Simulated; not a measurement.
# The valence band of Mg as photoemission sees it

What would valence photoemission of Mg look like, and what sets its shape?

Main program and level: unnamed code; DFT, PBE, plane-wave PAW, default files, scalar-relativistic, in the first sound run; inputs show where later runs differ.

**1. Set-up**

The structure is hexagonal, space group P6_3/mmc (No. 194). The conventional cell has a = 3.209 Å, b = 3.209 Å, c = 5.210 Å, α = 90.00°, β = 90.00°, γ = 120.00°. Nearest to Mg lie 12 Mg at 3.20 to 3.21 Å.

Structure file:

```cif
data_structure
_symmetry_space_group_name_H-M 'P6_3/mmc'
_symmetry_Int_Tables_number 194
_cell_length_a 3.2093
_cell_length_b 3.2093
_cell_length_c 5.2103
_cell_angle_alpha 90.000
_cell_angle_beta 90.000
_cell_angle_gamma 120.000
_cell_volume 46.47
loop_
_atom_site_label
_atom_site_type_symbol
_atom_site_symmetry_multiplicity
_atom_site_Wyckoff_symbol
_atom_site_fract_x
_atom_site_fract_y
_atom_site_fract_z
_atom_site_occupancy
Mg1 Mg 2 c 0.66667 0.33333 0.75000 1
```

**2. Self-consistent run, DOS and bands**

First the ground state, then the DOS by atom and shell, which the cross sections turn into spectra. The DOS is taken on a denser mesh than the density.

input.yaml reads:

```yaml
crystal:
  lattice:
    - [3.2093, 0.0, 0.0]
    - [-1.60465, 2.7793353284, 0.0]
    - [0.0, 0.0, 5.2103]
  atoms:
    - { symbol: Mg, position: [0.6666666667, 0.3333333333, 0.75] }
    - { symbol: Mg, position: [0.3333333333, 0.6666666667, 0.25] }
kpoints:
  mp_grid: { grid: [12, 12, 8] }
  band_path:
    path:
      - [[0.0, 0.0, 0.0], [0.5, 0.0, 0.0], [0.333333, 0.333333, 0.0], [0.0, 0.0, 0.0], [0.0, 0.0, 0.5], [0.5, 0.0, 0.5], [0.333333, 0.333333, 0.5], [0.0, 0.0, 0.5]]
      - [[0.5, 0.0, 0.5], [0.5, 0.0, 0.0]]
      - [[0.333333, 0.333333, 0.5], [0.333333, 0.333333, 0.0]]
    npoints: 10
scf:
  occupations: { method: fermi_dirac, width: 0.05 }
  n_extra_bands: 8
hamiltonian:
  xc: pbe
  pseudopotentials: { kind: paw }
output:
  forces: true
  stress: true
  dos:
    projected: true
    de: 0.05
    e_range: [-30, 12]
    nscf_kmesh: { grid: [24, 24, 12] }
  fatbands: true
```

On the command line:

```console
> dft run input.yaml --threads 2 --pin off --max-ram 4096MiB --backend cpu --events-out ev --progress --plain --runs-dir out
```

Numbers of over 12 decimals in the logs are rounded to 6 here.

What it wrote:

```text
scf.n_extra_bands = 8 over 10 filled bands (N_el = 20.0): the run solves 18 bands
Engine: dft, aarch64-unknown-linux-gnu
Pseudopotentials: kind: paw
Pseudopotential: Mg, paw, valence charge 10, recommended cutoff 420 eV (normal), Mg.paw
Functional definition: PBE
  parameter kappa = 0.804
  parameter beta = 0.066725
  exchange = pbe_x(kappa = kappa, mu = beta*pi^2/3)
  correlation = pbe_c(beta = beta)
Crystal: 2 atoms, lattice volume = 46.474 Å³
Basis set: ecut = 420 eV, 941 PW (Γ), exchange–correlation on 48×48×72 points (8 copies of the dense FFT grid, shifted against one another)
Bands: 18, of which v1, the nominal top of the filled ones, is band 10 counted from 1 (9 counted from 0)
Symmetry: 24 space group operations
Space group: P63/mmc (ITA 194), of the structure as read, at distance tolerance 3.6e-5 Å
k-points: 95 of 1152
Non-local potential: Mg, projectors of the file, l = 0: 3, l = 1: 2, l = 2: 1
PAW form: soft (Blöchl's): semilocal exchange-correlation on the pseudo side does not see the compensation charge
PAW one-centre angular grid: Mg, 110 points (default); XC on 64 Gauss nodes
Initial density: superposition of atomic densities (neutral atoms: chi_scale 0, normalization atom), corrected by the library's trained network
Initial wavefunctions: pseudopotential atomic-orbital guess
Functional: x = pbe(κ = 0.804, μ = 0.219515), c = pbe(β = 0.066725)
SCF iter   1: F=—  HF=-3847.604776 eV  |F-HF|=—  |Δ(HF+E_count)|=         —  Δρ=9.25e-4  dr2=4.81e-4  ethr=1.77e-3  ⟨swp⟩=5.4  Hψ=8397  notcnv=0  defer=74
preconditioner: auto → none  [metal: Δε(μ)=0.017 eV  Ē_g=9.780 eV  σ=0.050 eV  W_gap=0.08  n_scr=8 (ndim 8)  ℏωp=10.9 eV  f_vac=0.000  D(μ)=0.95/eV (n_scr^D=2)  sad-step TF]
SCF iter   2: F=—  HF=-3847.604576 eV  |F-HF|=—  |Δ(HF+E_count)|=   2.01e-4  Δρ=6.24e-4  dr2=2.24e-4  ethr=2.40e-6  ⟨swp⟩=2.2  Hψ=3198  notcnv=0  defer=134
SCF iter   3: F=—  HF=-3847.604591 eV  |F-HF|=—  |Δ(HF+E_count)|=   1.58e-5  Δρ=2.71e-4  dr2=1.69e-5  ethr=1.12e-6  ⟨swp⟩=2.0  Hψ=2424  notcnv=0  defer=134
SCF iter   4: F=—  HF=-3847.604601 eV  |F-HF|=—  |Δ(HF+E_count)|=   1.00e-5  Δρ=9.95e-5  dr2=1.75e-6  ethr=8.45e-8  ⟨swp⟩=2.0  Hψ=2282  notcnv=0  defer=134
SCF iter   5: F=—  HF=-3847.604600 eV  |F-HF|=—  |Δ(HF+E_count)|=   1.78e-6  Δρ=2.38e-5  dr2=8.60e-8  ethr=8.75e-9  ⟨swp⟩=2.0  Hψ=2433  notcnv=0  defer=134
SCF iter   6: F=-3847.604599 eV  HF=-3847.604600 eV  |F-HF|=8.66e-9  |Δ(HF+E_count)|=   1.08e-7  Δρ=5.12e-6  dr2=4.08e-9  ethr=4.30e-10  ⟨swp⟩=6.7  Hψ=5859  notcnv=0
SCF 1 converged in 6 iterations: F = -3847.604599 eV  dr2 = 4.08e-9
  greatest PAW one-centre occupation: 1.000 electrons in one spin orbital (limit 2), on the Mg atom at site 1 (counted from 0), in its partial waves of l = 0
NSCF: frozen V_eff on 93 k-points
NSCF: frozen V_eff on 427 k-points
SCF converged after 6 iterations
Free energy (F): -3847.604599 eV
Harris-Foulkes:  -3847.604600 eV  (|F-HF|=8.66e-9)
Internal energy: -3847.596817 eV  (E = F + TS)
E sigma→0 (E₀):  -3847.600708 eV
Entropy (-TS):   -0.007783 eV (-3.891 meV/atom)
Fermi energy:    5.493733 eV
--- Per-component energies (eV) ---
  E_band       = -717.131892
  E_kinetic    = 149.500582
  E_local      = -3250.313229  (includes V_loc(G=0)·N_el)
  E_nonlocal   = 191.352480
  E_hartree    = 1161.079083
  E_xc         = -56.721379
  E_vxc        = -73.166699  (∫ρ·V_xc dr)
  E_paw        = -585.102524  (= ΣΔE_a)
  E_vpaw       = -56.666915  (= ΣTr[D̂ρ^β])
  E_aug_tail   = -0.000008  (compensation charges beyond the density's cutoff)
  E_ewald      = -1457.391822
  E_smearing   = -0.007783  (= −TS)
  E_closure    = 0.000000  (closes the sum)
  Σ components = -3847.604599   (vs F -3847.604599, Δ=0.00e0)
--- Forces (eV/Å), atoms counted from 1 ---
  atom   1  Mg     0.00000000    -0.00000000     0.00000000
  atom   2  Mg     0.00000000     0.00000000     0.00000000
  max |Σ_I F_I| component: 4.63e-18 eV/Å
--- Stress (GPa, compression-positive) ---
       -0.185953       0.000000       0.000000
       -0.000000      -0.185953       0.000000
        0.000000       0.000000      -1.043434
  P = ⅓ Tr σ = -0.4718 GPa (-4.718 kbar)
--- Band table (eV; the first three rows and the last of 95) ---
  k-point 0: bands = [... 6 lower, -37.2045, -37.2045, -1.3273, 3.8946, 4.3102, 16.4099, 16.4099, 16.5080, ... 4 higher]
  k-point 1: bands = [... 6 lower, -37.2047, -37.2047, -1.2402, 2.8396, 5.5156, 16.3866, 16.4789, 16.4789, ... 4 higher]
  k-point 2: bands = [... 6 lower, -37.2052, -37.2052, -0.9792, 1.7557, 7.0503, 14.4893, 16.6781, 16.6781, ... 4 higher]
  k-point 94: bands = [... 6 lower, -37.2118, -37.2118, 5.7579, 5.7579, 6.2325, 6.2325, 7.0687, 7.0687, ... 4 higher]
```

Wall time 8.6 s (2 threads of Arm Neoverse V1, shared host); peak memory 0.39 GiB.

This step gave:

- free energy: -3847.6046 eV
- energy at zero smearing: -3847.6007 eV
- smearing term TS: 0.007783 eV
- Fermi energy: 5.494 eV
- symmetry operations: 24
- pressure: -0.4718 GPa
- zero of energy: Fermi level
- share of occupied states in no projected shell: 0.275 of the occupied states in the window
- DOS at the Fermi level: 0.8009 states/eV/cell

Electronic bands along the path, in eV, zero at the Fermi level; # counts the bands kept:

| point | #1 | #2 | #3 | #4 | #5 | #6 |
| --- | --- | --- | --- | --- | --- | --- |
| Γ | -6.89 | -1.67 | -1.25 | 10.85 | 10.85 | 10.95 |
| halfway | -5.67 | -0.55 | -0.10 | 3.76 | 7.83 | 7.95 |
| M | -2.13 | -2.13 | 2.63 | 3.00 | 3.23 | 3.65 |
| halfway | -1.75 | -1.74 | 2.51 | 3.00 | 3.38 | 3.58 |
| K | -0.61 | -0.60 | -0.60 | 4.09 | 4.09 | 4.28 |
| halfway | -5.27 | -0.18 | 0.26 | 3.92 | 4.32 | 8.50 |
| Γ | -6.89 | -1.67 | -1.25 | 10.85 | 10.85 | 10.95 |
| halfway | -6.54 | -3.81 | 1.49 | 8.93 | 11.12 | 11.12 |
| A | -5.51 | -5.51 | 4.98 | 4.98 | 11.59 | 11.59 |
| halfway | -4.31 | -4.31 | 4.76 | 4.76 | 6.25 | 6.25 |
| L | -1.09 | -1.09 | -0.46 | -0.46 | 7.97 | 7.97 |
| halfway | -0.73 | -0.73 | -0.07 | -0.07 | 4.24 | 4.24 |
| H | 0.20 | 0.20 | 0.67 | 0.67 | 1.51 | 1.51 |
| halfway | -3.91 | -3.91 | 4.90 | 4.90 | 5.32 | 5.32 |
| A | -5.51 | -5.51 | 4.98 | 4.98 | 11.59 | 11.59 |
| jump to L | -1.09 | -1.09 | -0.46 | -0.46 | 7.97 | 7.97 |
| halfway | -1.81 | -1.80 | 0.88 | 0.90 | 5.78 | 5.94 |
| M | -2.13 | -2.13 | 2.63 | 3.00 | 3.23 | 3.65 |
| jump to H | 0.20 | 0.20 | 0.67 | 0.67 | 1.51 | 1.51 |
| halfway | -0.31 | -0.31 | -0.29 | 2.27 | 2.61 | 2.61 |
| K | -0.61 | -0.60 | -0.60 | 4.09 | 4.09 | 4.28 |

Of the projections kept (Mg s, not projected), the largest for each band there; the rest of the weight can lie on other orbitals:

| point | #1 | #2 | #3 | #4 | #5 | #6 |
| --- | --- | --- | --- | --- | --- | --- |
| Γ | Mg s 1.00 | not projected 1.00 | Mg s 0.98 | not projected 1.00 | not projected 1.00 | not projected 1.00 |
| M | Mg s 0.90 | Mg s 0.59 | not projected 1.00 | not projected 1.00 | not projected 0.91 | not projected 0.74 |
| K | not projected 1.00 | Mg s 0.71 | Mg s 0.71 | not projected 1.00 | not projected 1.00 | not projected 1.00 |
| Γ | Mg s 1.00 | not projected 1.00 | Mg s 0.98 | not projected 1.00 | not projected 1.00 | not projected 1.00 |
| A | Mg s 0.99 | Mg s 0.99 | not projected 1.00 | not projected 1.00 | not projected 1.00 | not projected 1.00 |
| L | not projected 0.95 | not projected 0.95 | Mg s 0.89 | Mg s 0.89 | not projected 1.00 | not projected 1.00 |

The electronic bands as a text plot (rows in eV, shown from -6.9 to 5.9 only):

```
    5.6 |         * ****          *                 **    *
    5.1 |   *  *   * **            ***      *         ***       *
    4.5 |       *    **   *           *            *       *
    4.0 |       *   ***   *       *                *        *   *
    3.5 |        ****    *             *     *    *         *
    2.9 |        ***  ****       *               **            *
    2.4 |    *  **                      *     *             * **
    1.9 |     ***  *   **                       **         * **
    1.3 |      *        *                *     **            *
    0.8 |     *     *  * *      *              *          *
    0.3 |    **       *  **                  ***             *
   -0.2 |   ** *          *    *          *** *          *    **
   -0.8 |  **        *     **              ***  *               *
   -1.3 |***    *  **      ****           *      *       *
   -1.8 |*        **  *      **                           **
   -2.4 |        *             *         *        *         *
   -2.9 |       *      *
   -3.4 |                       *       *          *
   -4.0 |      *        *              *
   -4.5 |     *          *       *    *             *
   -5.0 |    *            *       *  *               **
   -5.6 |                         ***                  **
   -6.1 |   *              *     *
   -6.6 |***                *****
         Γ      M    K        Γ   A       L    H       A|L M|H  K
```

The DOS has structure finer than the step of the table below, so its rows give means over 0.5 eV, whole bins alone (the curve runs from -8.38 to 9.12 eV). Peaks (eV: height): total -1.07: 0.951, 8.82: 1.49; Mg 3s -2.38: 0.578, 0.53: 0.345; Mg 3p* 8.82: 1.46.

* holds the states left over by the projection beside any projected weight of its own. Table of DOS by E, zero at the Fermi level; means over each step; values in states/eV/cell:

| E (eV) | total | Mg 3s | Mg 3p* |
| --- | --- | --- | --- |
| -7.5 | 0 | 0 | 0 |
| -7.0 | 0.0205 | 0.0205 | 8.9e-6 |
| -6.5 | 0.188 | 0.188 | 1.9e-4 |
| -6.0 | 0.296 | 0.295 | 8.1e-4 |
| -5.5 | 0.374 | 0.372 | 0.00234 |
| -5.0 | 0.441 | 0.435 | 0.00566 |
| -4.5 | 0.500 | 0.488 | 0.0122 |
| -4.0 | 0.554 | 0.530 | 0.0243 |
| -3.5 | 0.605 | 0.560 | 0.0453 |
| -3.0 | 0.655 | 0.574 | 0.0803 |
| -2.5 | 0.712 | 0.574 | 0.138 |
| -2.0 | 0.754 | 0.530 | 0.225 |
| -1.5 | 0.825 | 0.461 | 0.364 |
| -1.0 | 0.896 | 0.366 | 0.530 |
| -0.5 | 0.765 | 0.254 | 0.511 |
| 0.0 | 0.798 | 0.298 | 0.501 |
| 0.5 | 0.918 | 0.327 | 0.592 |
| 1.0 | 1.03 | 0.247 | 0.788 |
| 1.5 | 0.920 | 0.156 | 0.764 |
| 2.0 | 1.00 | 0.189 | 0.814 |
| 2.5 | 1.06 | 0.164 | 0.899 |
| 3.0 | 1.06 | 0.140 | 0.919 |
| 3.5 | 1.17 | 0.128 | 1.04 |
| 4.0 | 1.10 | 0.0776 | 1.02 |
| 4.5 | 1.12 | 0.0637 | 1.06 |
| 5.0 | 1.09 | 0.0575 | 1.03 |
| 5.5 | 1.18 | 0.0784 | 1.10 |
| 6.0 | 1.22 | 0.0746 | 1.15 |
| 6.5 | 1.28 | 0.0617 | 1.22 |
| 7.0 | 1.34 | 0.0472 | 1.29 |
| 7.5 | 1.31 | 0.0334 | 1.27 |
| 8.0 | 1.31 | 0.0249 | 1.28 |
| 8.5 | 1.39 | 0.0262 | 1.36 |

This run's widths, added to any smearing of the DOS itself: Gaussian 0.45 eV, Lorentzian 0.2 eV. Table of intensity by binding energy, zero at the Fermi level; values in % of the maximum within 13 eV:

| binding energy (eV) | 21.2 eV | 150 eV | 600 eV | 1486.7 eV | 5414.7 eV |
| --- | --- | --- | --- | --- | --- |
| -1.0 | 2.31 | 2.53 | 2.14 | 2.00 | 1.92 |
| -0.5 | 5.77 | 6.46 | 5.20 | 4.76 | 4.52 |
| 0.0 | 35.7 | 40.9 | 31.5 | 28.2 | 26.3 |
| 0.5 | 65.1 | 74.8 | 57.1 | 51.0 | 47.6 |
| 1.0 | 82.3 | 91.6 | 74.5 | 68.5 | 65.1 |
| 1.5 | 91.9 | 97.5 | 87.1 | 83.3 | 81.0 |
| 2.0 | 97.1 | 99.0 | 95.2 | 93.4 | 92.4 |
| 2.5 | 99.9 | 99.4 | 99.9 | 99.6 | 99.3 |
| 3.0 | 98.0 | 96.0 | 99.2 | 99.7 | 99.9 |
| 3.5 | 94.2 | 91.4 | 96.0 | 97.0 | 97.5 |
| 4.0 | 88.4 | 85.3 | 90.5 | 91.8 | 92.3 |
| 4.5 | 81.0 | 77.8 | 83.1 | 84.4 | 85.0 |
| 5.0 | 72.0 | 69.0 | 74.0 | 75.3 | 75.9 |
| 5.5 | 61.4 | 58.8 | 63.2 | 64.3 | 64.8 |
| 6.0 | 48.4 | 46.3 | 49.8 | 50.7 | 51.2 |
| 6.5 | 30.6 | 29.2 | 31.5 | 32.0 | 32.3 |
| 7.0 | 8.50 | 8.15 | 8.73 | 8.88 | 8.95 |
| 7.5 | 2.24 | 2.16 | 2.28 | 2.31 | 2.32 |
| 8.0 | 1.31 | 1.27 | 1.33 | 1.34 | 1.35 |

Maxima picked by a test of local sharpness, so broad peaks and shoulders can be missing; peaks within 0.45 eV of a curve's cut are left out. Valence peaks, by row:

| photon energy (eV) | binding energy (eV) | height (% of the maximum within 13 eV) | main shell | its share (%) |
| --- | --- | --- | --- | --- |
| 21.2 | 2.45 | 100 | Mg 3s | 92.96 |
| 150 | 2.3 | 100 | Mg 3s | 87.53 |
| 600 | 2.6 | 100 | Mg 3s | 96.54 |
| 1487 | 2.75 | 100 | Mg 3s | 98.71 |
| 5415 | 2.85 | 100 | Mg 3s | 99.66 |

Shapes are the site's partial DOS without matrix elements, which overweights lines from ligand s bands. Table of intensity, Mg L2,3 by emission energy less the core level's binding energy, zero at the Fermi level; read off at these points:

emission energy less the core level's binding energy (eV), intensity, Mg L2,3 (% of the unpolarised maximum) and a bar:
```
    -8.38        0.0 
    -8.07        0.0 
    -7.88        0.0 
    -7.58        0.0 
    -7.28        0.0 
    -7.08        0.1 
    -6.78       15.7 #####
    -6.47       34.4 ##########
    -6.28       42.4 #############
    -5.97       52.2 ################
    -5.78       57.7 #################
    -5.47       65.3 ####################
    -5.17       72.0 ######################
    -4.97       76.2 #######################
    -4.67       81.7 #########################
    -4.38       86.9 ##########################
    -4.17       89.7 ###########################
    -3.88       93.7 ############################
    -3.58       96.7 #############################
    -3.38       98.3 #############################
    -3.08       99.8 ##############################
    -2.88      100.0 ##############################
    -2.77       99.9 ##############################
    -2.58       99.5 ##############################
    -2.27       99.3 ##############################
    -1.98       90.2 ###########################
    -1.77       87.5 ##########################
    -1.48       79.2 ########################
    -1.18       72.0 ######################
    -0.97       62.4 ###################
    -0.68       48.1 ##############
    -0.47       42.1 #############
    -0.17       46.9 ##############
     0.03       20.3 ######
     0.12        4.4 #
     0.33        0.0 
     0.62        0.0 
     0.93        0.0 
     1.12        0.0 
     1.43        0.0
```

Table of broadened DOS, unweighted empty DOS by E, zero at the Fermi level; read off at these points:

E (eV), broadened DOS, unweighted empty DOS (states/eV/cell) and a bar:
```
    -0.75       0.00 
    -0.50       0.01 
    -0.25       0.10 ##
     0.00       0.40 #########
     0.25       0.73 ################
     0.50       0.91 ####################
     0.75       1.00 ######################
     1.00       1.02 ######################
     1.25       0.98 #####################
     1.50       0.93 ####################
     1.75       0.94 ####################
     2.00       1.00 ######################
     2.25       1.04 #######################
     2.50       1.06 #######################
     2.75       1.08 #######################
     3.00       1.07 #######################
     3.25       1.08 #######################
     3.50       1.15 #########################
     3.75       1.16 #########################
     4.00       1.11 ########################
     4.25       1.10 ########################
     4.50       1.11 ########################
     4.75       1.11 ########################
     5.00       1.09 ########################
     5.25       1.12 ########################
     5.50       1.17 #########################
     5.75       1.20 ##########################
     6.00       1.22 ##########################
     6.25       1.25 ###########################
     6.50       1.28 ############################
     6.75       1.32 ############################
     7.00       1.33 #############################
     7.25       1.33 #############################
     7.50       1.31 ############################
     7.75       1.29 ############################
     8.00       1.31 ############################
     8.25       1.34 #############################
     8.50       1.39 ##############################
```

Recipe: projected DOS times atomic cross section and asymmetry factor (unpolarised light, 60° from the beam), occupied states only, Fermi edge at 20 K, a Lorentzian width of 0.2 eV growing by 0 eV per eV of binding energy, and a resolution of 0.45 eV. Curves are cut 10 eV under the photon energy, above any shell that the free atom's threshold puts out of reach, or at the lower edge of the window: 8.4 eV at 21.2 eV, 8.4 eV at 150 eV, 8.4 eV at 600 eV, 8.4 eV at 1486.7 eV and 8.4 eV at 5414.7 eV. A star in tables and legends marks shells that hold the states left over by the projection (27.5 % of the filled ones), a stand-in for orbitals that the files don't project on. Matrix elements of the solid and inelastic losses aren't modelled, nor non-dipole terms, which matter above 3 keV.

How the area divides among the shells (%):

| shell | 21.2 eV | 150 eV | 600 eV | 1486.7 eV | 5414.7 eV |
| --- | --- | --- | --- | --- | --- |
| Mg 3s | 90.5 | 85.5 | 94.5 | 97.6 | 99.3 |
| Mg 3p* | 9.5 | 14.5 | 5.5 | 2.4 | 0.7 |

Cross sections used, in Mb an electron:

| shell | 21.2 eV | 150 eV | 600 eV | 1486.7 eV | 5414.7 eV |
| --- | --- | --- | --- | --- | --- |
| Mg 3s | 0.12 | 0.016 | 0.0013 | 1.8e-4 | 6.3e-6 |
| Mg 3p* | 0.039 | 0.0072 | 2.1e-4 | 1.3e-5 | 1.3e-7 |

At the Fermi level the DOS is 0.80 states/eV a cell.

(Part 1 of 3 ends here.)

[Logs are printed without paths, hosts, clocks, repeated set-up lines and the standing remarks that a program may print on its own settings, such as how far it seeks lower states.]

[Hosts, paths, dates, database ids (printed as entryN), source tags and the programs' standing remarks are cut or masked in the printed files.]

[Maps of the electrostatic potential energy from the program leave out the sawtooth potential of an applied field or a dipole correction, so their vacuum need not be flat; work functions include it.]

[Peak lists hold at most the 14 tallest peaks of each spectrum; further lines can be left out.]
